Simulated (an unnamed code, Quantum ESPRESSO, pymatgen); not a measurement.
## Ba2NiWO6: relaxed cells against the measured structure

A determination of Ba2NiWO6 (Kristallografiya 19 386 1974; from the Crystallography Open Database) has the symmetry Fm-3m by its coordinates and, in the standard setting, a = 8.0660 Å; the temperature isn't stated. Of 1 other database entry left by a screen for date, conditions and known doubts (one for each paper, copies merged, outliers from papers on other subjects dropped), 1 agrees within 0.3 % on the edges; its volume differs by -0.1 %. The calculations give a static lattice, without the thermal and zero-point expansion that the measured cell holds, so a cell somewhat smaller than measured can be the better one. How near does each level of theory come, and at what cost?

Program: the unnamed code. Level of theory: plane-wave DFT, scalar-relativistic, without spin-orbit coupling; levels PBEsol, LDA, PBEsol+U, r2SCAN, r2SCAN+rVV10 and PBEsol-D3(BJ), program as each step says. Results are calculated unless marked as measured.

Report form: the programs' logs are mostly left out.

## Step 1: The structure

Symmetry: Fm-3m, No. 225, cubic system. Conventional cell: a = 8.066 Å, b = 8.066 Å, c = 8.066 Å, α = 90.00°, β = 90.00°, γ = 90.00°. Ba has 12 O at 2.86 Å nearest. Nearest to Ni lie 6 O at 2.18 Å. W has 6 O at 1.86 Å nearest. O has 1 W at 1.86 Å and 1 Ni at 2.18 Å and 4 Ba at 2.86 Å nearest. Farther neighbours and most contacts between anions are not listed.

## Step 2: PBEsol, the base run

PBEsol is the base level; it sets the cell against which the other runs are read. The cutoff is 420 eV.

input.yaml

```yaml
crystal:
  lattice:
    - [0.0, 4.033, 4.033]
    - [4.033, 0.0, 4.033]
    - [4.033, 4.033, 0.0]
  atoms:
    - { symbol: Ba, position: [0.25, 0.25, 0.25] }
    - { symbol: Ba, position: [0.75, 0.75, 0.75] }
    - { symbol: Ni, position: [0.5, 0.5, 0.5], spin: 1.0 }
    - { symbol: W, position: [0.0, 0.0, 0.0] }
    - { symbol: O, position: [0.77, 0.23, 0.23] }
    - { symbol: O, position: [0.23, 0.77, 0.23] }
    - { symbol: O, position: [0.23, 0.77, 0.77] }
    - { symbol: O, position: [0.77, 0.23, 0.77] }
    - { symbol: O, position: [0.23, 0.23, 0.77] }
    - { symbol: O, position: [0.77, 0.77, 0.23] }
magnetization:
  spin_polarized: true
kpoints:
  mp_grid: { grid: [6, 6, 6] }
scf:
  occupations: { method: fermi_dirac, width: 0.05 }
hamiltonian:
  xc: pbesol
  pseudopotentials: { kind: paw, paw: { folder: soft_1 }, xc_functional: pbe }
relax:
  f_tol: 0.01
  max_steps: 60
  cell: { stress_tol: 0.02 }
output:
  forces: true
  stress: true
  write_density: true
  write_potential: true
  elf: true
  volumetric_format: npy
```

Started as:

```console
$ dft run input.yaml --threads 4 --pin off --max-ram 16384MiB --backend cpu --events-out ev --progress --plain --runs-dir out
```

It took 30 s on 4 threads of Arm Neoverse V2, shared host; peak memory 0.67 GiB; 1.9 min of CPU time.

The PAW files were generated with PBE; the program regenerates their frozen core and local potential for this functional.

Relaxation path:

```csv
step,energy less that of the first step (eV),largest force component (eV/Å),pressure (GPa),volume (Å³)
1,0.0000,3.2576,6.85,131.19
2,-0.7462,0.4075,-0.74,129.94
3,-0.7740,0.0292,1.00,127.50
4,-0.7742,0.0094,0.03,128.27
5,-0.7742,0.0006,0.00,128.27
6*,-0.7667,0.0007,-0.08,128.27
7,-0.7669,0.0001,0.00,128.20
8*,-0.7669,0.0001,0.00,128.20
```

Relaxation steps marked * repeat the geometry before them on a plane-wave basis chosen anew for their cell, so energy and pressure can jump there.

Forces are held to the 48 operations that the run works with; a distortion that breaks them can't arise in this run.

```csv
"conventional cell, symmetrised",before,after,change
a (Å),8.066,8.004,-0.8 %
b (Å),8.066,8.004,-0.8 %
c (Å),8.066,8.004,-0.8 %
volume (Å³/atom),13.12,12.82,-2.3 %
```

The atoms that moved most (Å, as changes of fractional coordinates times the final cell):

```csv
atom,dx,dy,dz,length
O10,0.000,0.000,-0.087,0.087
O6,0.000,0.087,0.000,0.087
O5,0.087,0.000,0.000,0.087
O8,0.000,-0.087,0.000,0.087
O9,0.000,0.000,0.087,0.087
O7,-0.087,0.000,0.000,0.087
```

Final coordinates:

```
Ba Ni W O
1.0
     0.00000    4.00205    4.00205
     4.00205    0.00000    4.00205
     4.00205    4.00205    0.00000
Ba Ni W O
2 1 1 6
Cartesian
  2.0010 2.0010 2.0010
  6.0031 6.0031 6.0031
  4.0021 4.0021 4.0021
  0.0000 0.0000 0.0000
  1.9284 4.0021 4.0021
  4.0021 1.9284 4.0021
  6.0757 4.0021 4.0021
  4.0021 6.0757 4.0021
  4.0021 4.0021 1.9284
  4.0021 4.0021 6.0757
```

Conventional cell: a = 8.0041 Å (-0.77 %); volume 12.820 Å³ an atom; total moment 2.00 μB a primitive cell.

PBEsol: volume error -2.3 %. Part of it may come from the ferromagnetic order that the start imposes.

Spin density in the ac plane of the conventional cell at fractional y = 0.000, with atoms of Ni and W and O within 0.2 Å of it.

Ten even steps from '_' (0.0 e/Å³) to '@' (4.9 e/Å³), each cell a mean:
```
____________________--**..__________________
______________________..____________________
____________________________________________
____________________________________________
____________________________________________
____________________________________________
____________________________________________
____________________________________________
____________________________________________
::________________________________________..
@@::____________________________________..**
**..______________________________________--
..__________________________________________
____________________________________________
____________________________________________
____________________________________________
____________________________________________
____________________________________________
____________________________________________
____________________________________________
____________________..::____________________
__________________..**@@::__________________
```
Columns run along a (8.0 Å), rows up along c (8.0 Å), edges of the conventional cell, whose origin can differ from the input's. Atoms in or near the plane, at fractional coordinates: Ni at (0.50, 0.00), Ni at (0.00, 0.50), W at (0.00, 0.00), W at (0.50, 0.50), O at (0.24, 0.00), O at (0.74, 0.50), O at (0.76, 0.00), O at (0.26, 0.50), O at (0.00, 0.24), O at (0.50, 0.74), O at (0.50, 0.26), O at (0.00, 0.76).

ELF in the ac plane of the conventional cell at fractional y = 0.000, with atoms of Ni and W and O within 0.2 Å of it. It is the smooth field of the valence electrons, not physical close to the nuclei.

Values, 12 rows by 16 columns, each cell a mean:
```
0.56 0.43 0.48 0.72 0.75 0.56 0.14 0.44 0.53 0.19 0.36 0.75 0.70 0.65 0.32 0.57
0.48 0.34 0.20 0.37 0.38 0.15 0.16 0.32 0.34 0.23 0.12 0.32 0.41 0.22 0.25 0.46
0.60 0.75 0.28 0.03 0.02 0.11 0.61 0.75 0.68 0.72 0.25 0.03 0.02 0.13 0.65 0.70
0.74 0.65 0.19 0.04 0.05 0.12 0.58 0.71 0.66 0.71 0.23 0.05 0.04 0.09 0.51 0.74
0.21 0.14 0.15 0.48 0.58 0.36 0.21 0.40 0.44 0.26 0.24 0.54 0.56 0.26 0.12 0.20
0.72 0.22 0.40 0.76 0.61 0.67 0.37 0.58 0.47 0.50 0.52 0.67 0.68 0.62 0.14 0.57
0.53 0.19 0.36 0.75 0.70 0.65 0.32 0.57 0.56 0.43 0.48 0.72 0.75 0.56 0.14 0.44
0.34 0.23 0.12 0.32 0.41 0.22 0.25 0.46 0.48 0.34 0.20 0.37 0.38 0.15 0.16 0.32
0.68 0.72 0.25 0.03 0.02 0.13 0.65 0.70 0.60 0.75 0.28 0.03 0.02 0.11 0.61 0.75
0.66 0.71 0.23 0.05 0.04 0.09 0.51 0.74 0.74 0.65 0.19 0.04 0.05 0.12 0.58 0.71
0.44 0.26 0.24 0.54 0.56 0.26 0.12 0.20 0.21 0.14 0.15 0.48 0.58 0.36 0.21 0.40
0.47 0.50 0.52 0.67 0.68 0.62 0.14 0.57 0.72 0.22 0.40 0.76 0.61 0.67 0.37 0.58
```
Columns run along a (8.0 Å), rows up along c (8.0 Å), edges of the conventional cell, whose origin can differ from the input's. Atoms in or near the plane, at fractional coordinates: Ni at (0.50, 0.00), Ni at (0.00, 0.50), W at (0.00, 0.00), W at (0.50, 0.50), O at (0.24, 0.00), O at (0.74, 0.50), O at (0.76, 0.00), O at (0.26, 0.50), O at (0.00, 0.24), O at (0.50, 0.74), O at (0.50, 0.26), O at (0.00, 0.76).

## Step 3: LDA

LDA binds too strongly as a rule, so it should give a small cell.

input.yaml, as its differences from that of step 2:

```diff
@@ -23,3 +23,3 @@
 hamiltonian:
-  xc: pbesol
+  xc: lda
   pseudopotentials: { kind: paw, paw: { folder: soft_1 }, xc_functional: pbe }
@@ -32,5 +32 @@
   stress: true
-  write_density: true
-  write_potential: true
-  elf: true
-  volumetric_format: npy
```

Wall time 27 s (4 threads); peak memory 0.63 GiB.

Conventional cell: a = 7.9183 Å (-1.83 %); volume 12.412 Å³ an atom; total moment 2.00 μB a primitive cell.

LDA: volume error -5.4 %, against -2.3 % for PBEsol; the edges move by 1.07 % at most.

## Step 4: PBEsol+U (Ni 6 eV)

A Hubbard U localises the open shell, which usually raises moments and volume.

input.yaml, as its differences from that of step 3:

```diff
@@ -23,4 +23,7 @@
 hamiltonian:
-  xc: lda
+  xc: pbesol
   pseudopotentials: { kind: paw, paw: { folder: soft_1 }, xc_functional: pbe }
+  hubbard:
+    sites: [{ species: Ni, l: d, u_eff: 6.0 }]
+    projectors: ortho-atomic
 relax:
```

Run time: 38 s. Hardware: 4 threads; peak memory 1.3 GiB.

Conventional cell: a = 8.0432 Å (-0.28 %); volume 13.008 Å³ an atom; total moment 2.00 μB a primitive cell.

PBEsol+U (Ni 6 eV): volume error -0.8 %, against -2.3 % for PBEsol; the edges move by 0.49 % at most.

## Step 5: r2SCAN

One rung up, r2SCAN tells covalent, metallic and weak bonds apart. The cutoff is 500 eV.

input.yaml, as its differences from that of step 4:

```diff
@@ -23,7 +23,4 @@
 hamiltonian:
-  xc: pbesol
-  pseudopotentials: { kind: paw, paw: { folder: soft_1 }, xc_functional: pbe }
-  hubbard:
-    sites: [{ species: Ni, l: d, u_eff: 6.0 }]
-    projectors: ortho-atomic
+  xc: r2scan
+  pseudopotentials: { kind: paw, paw: { folder: soft_1 } }
 relax:
```

The job ended after 41 s (4 threads; peak memory 1.1 GiB; 2.6 min of CPU time).

The PAW files were generated with PBE; the program regenerates their frozen core for this functional.

Conventional cell: a = 8.0720 Å (+0.07 %); volume 13.149 Å³ an atom; total moment 2.00 μB a primitive cell.

r2SCAN: volume error +0.2 %, against -2.3 % for PBEsol; the edges move by 0.85 % at most.

## Step 6: PBEsol (QE, PseudoDojo)

PBEsol is run once more in Quantum ESPRESSO, as an independent check.

pw.in

```
&control
  calculation = 'vc-relax'
  pseudo_dir = './'
  outdir = './tmp'
  disk_io = 'none'
  tstress = .true.
  tprnfor = .true.
  forc_conv_thr = 3.89e-04
  etot_conv_thr = 1.0e-4
  nstep = 60
/
&system
  ibrav = 0
  nat = 10
  ntyp = 4
  ecutwfc = 84
  ecutrho = 336
  occupations = 'smearing'
  smearing = 'fd'
  degauss = 0.00367
  nspin = 2
  starting_magnetization(2) = 0.40
/
&electrons
  conv_thr = 5.0e-08
  mixing_beta = 0.4
  electron_maxstep = 120
/
&ions
/
&cell
  press_conv_thr = 0.15
/
ATOMIC_SPECIES
  Ba 137.327 Ba.upf
  Ni 58.693 Ni.upf
  W 183.840 W.upf
  O 15.999 O.upf
CELL_PARAMETERS angstrom
  0.00000000 4.03300000 4.03300000
  4.03300000 0.00000000 4.03300000
  4.03300000 4.03300000 0.00000000
ATOMIC_POSITIONS crystal
  Ba 0.25000000 0.25000000 0.25000000
  Ba 0.75000000 0.75000000 0.75000000
  Ni 0.50000000 0.50000000 0.50000000
  W 0.00000000 0.00000000 0.00000000
  O 0.77000000 0.23000000 0.23000000
  O 0.23000000 0.77000000 0.23000000
  O 0.23000000 0.77000000 0.77000000
  O 0.77000000 0.23000000 0.77000000
  O 0.23000000 0.23000000 0.77000000
  O 0.77000000 0.77000000 0.23000000
K_POINTS automatic
  6 6 6 0 0 0
```

Started as:

```console
$ OMP_NUM_THREADS=1 mpirun -n 4 pw.x -nk 4 -in pw.in > pw.x.log
```

Conventional cell: a = 8.0000 Å (-0.82 %); volume 12.800 Å³ an atom; total moment 2.00 μB a primitive cell.

PBEsol (QE, PseudoDojo): volume error -2.4 %, against -2.3 % for PBEsol; the edges move by 0.05 % at most.

## Step 7: r2SCAN+rVV10

Semilocal functionals miss long-range dispersion, so an attractive term is added, which should shrink the cell. rVV10 is a nonlocal functional of the density, not a sum over atom pairs. The cutoff is 500 eV.

input.yaml, as its differences from that of step 5:

```diff
@@ -25,2 +25,3 @@
   pseudopotentials: { kind: paw, paw: { folder: soft_1 } }
+  dispersion: rvv10
 relax:
```

Started as:

```console
$ dft run input.yaml --threads 4 --pin off --max-ram 16384MiB --backend cpu --events-out ev --progress --plain --runs-dir out
```

Elapsed: 52 s, on 4 threads; peak memory 1.2 GiB; 3.3 min of CPU time.

Conventional cell: a = 8.0401 Å (-0.32 %); volume 12.993 Å³ an atom; total moment 2.00 μB a primitive cell.

r2SCAN+rVV10: volume error -1.0 %, against +0.2 % for r2SCAN; the edges move by 0.40 % at most.

## Step 8: PBEsol-D3(BJ)

Semilocal functionals miss long-range dispersion, so an attractive term is added, which should shrink the cell.

input.yaml, as its differences from that of step 7:

```diff
@@ -23,5 +23,5 @@
 hamiltonian:
-  xc: r2scan
-  pseudopotentials: { kind: paw, paw: { folder: soft_1 } }
-  dispersion: rvv10
+  xc: pbesol
+  pseudopotentials: { kind: paw, paw: { folder: soft_1 }, xc_functional: pbe }
+  dispersion: d3bj
 relax:
```

Wall time 28 s (4 threads); peak memory 0.66 GiB; 1.7 min of CPU time.

Conventional cell: a = 7.9486 Å (-1.46 %); volume 12.555 Å³ an atom; total moment 2.00 μB a primitive cell.

PBEsol-D3(BJ): volume error -4.3 %, against -2.3 % for PBEsol; the edges move by 0.69 % at most.

## Step 9: Side by side

```csv
run,Δa (%),ΔV (%),largest atom shift from the start (Å),wall time
PBEsol,-0.77,-2.3,0.087,30 s
LDA,-1.83,-5.4,0.096,27 s
PBEsol+U (Ni 6 eV),-0.28,-0.8,0.075,38 s
r2SCAN,+0.07,+0.2,0.073,41 s
"PBEsol (QE, PseudoDojo)",-0.82,-2.4,0.087,-
r2SCAN+rVV10,-0.32,-1.0,0.077,52 s
PBEsol-D3(BJ),-1.46,-4.3,0.094,28 s
```

Shifts are changes of fractional coordinates times the final cell. The unnamed code times are on 4 threads of Arm Neoverse V2, shared host.

## Step 10: Results

```
measured volume                            : 13.119 Å³ an atom
range over the levels shown, base settings : -5.4 to +0.2 %
a, r2SCAN                                  : 8.0720 Å (measured 8.0660 Å)
```

In words: Among the levels shown here at base settings, second runs of a level in another program or with other potentials apart, nearest the measured volume is r2SCAN (+0.2 %) and furthest LDA (-5.4 %). Thermal and zero-point motion add to the measured volume, from a few tenths of a percent in stiff or open networks to a few percent in soft salts, soft metals and crystals of the lightest elements, and a static lattice lacks it, so the fair target lies somewhat below the measured value, by an amount that wasn't calculated. The order among levels that lie close together is therefore not settled, and convergence was looked at for the base level at most. PBEsol adds 3.1 points of volume to LDA, and both lie below the measurement. Dispersion changes the volume by -1.2 points in r2SCAN+rVV10 and -2.0 points in PBEsol-D3(BJ). PBEsol (QE, PseudoDojo) lands -0.2 points from the PBEsol run in the unnamed code; its own cutoff and mesh weren't tested. The U moves the volume by +1.4 points, the total moment from 2.00 to 2.00 μB and the absolute one from 2.10 to 2.05 μB; what a given U does depends on the projectors. All magnetic runs start ferromagnetic and no other order was tried. Where the real compound is an antiferromagnet or a paramagnet, as most 3d oxides, halides and chalcogenides are, the errors mix the functional with the wrong order and are no fair test of it. No run shown here has spin-orbit coupling, which can matter for elements this heavy. Among the unnamed-code levels shown, wall times run from 27 s (LDA) to 52 s (r2SCAN+rVV10); they depend on the number of relaxation steps and on a shared host as well as on the functional. The series held 18 more runs that this account leaves out, of which 7 used unsound settings on purpose. A further level at base settings is among them, so «nearest», «furthest» and the ranges hold for the levels shown alone.

[Logs are printed without paths, hosts, clocks, repeated set-up lines and the standing remarks that a program may print on its own settings, such as how far it seeks lower states.]

[Hosts, paths, dates, database ids (printed as entryN), source tags and the programs' standing remarks are cut or masked in the printed files.]

[Quantum ESPRESSO's closing line is left out.]

[This study's Quantum ESPRESSO runs used version 7.5.]
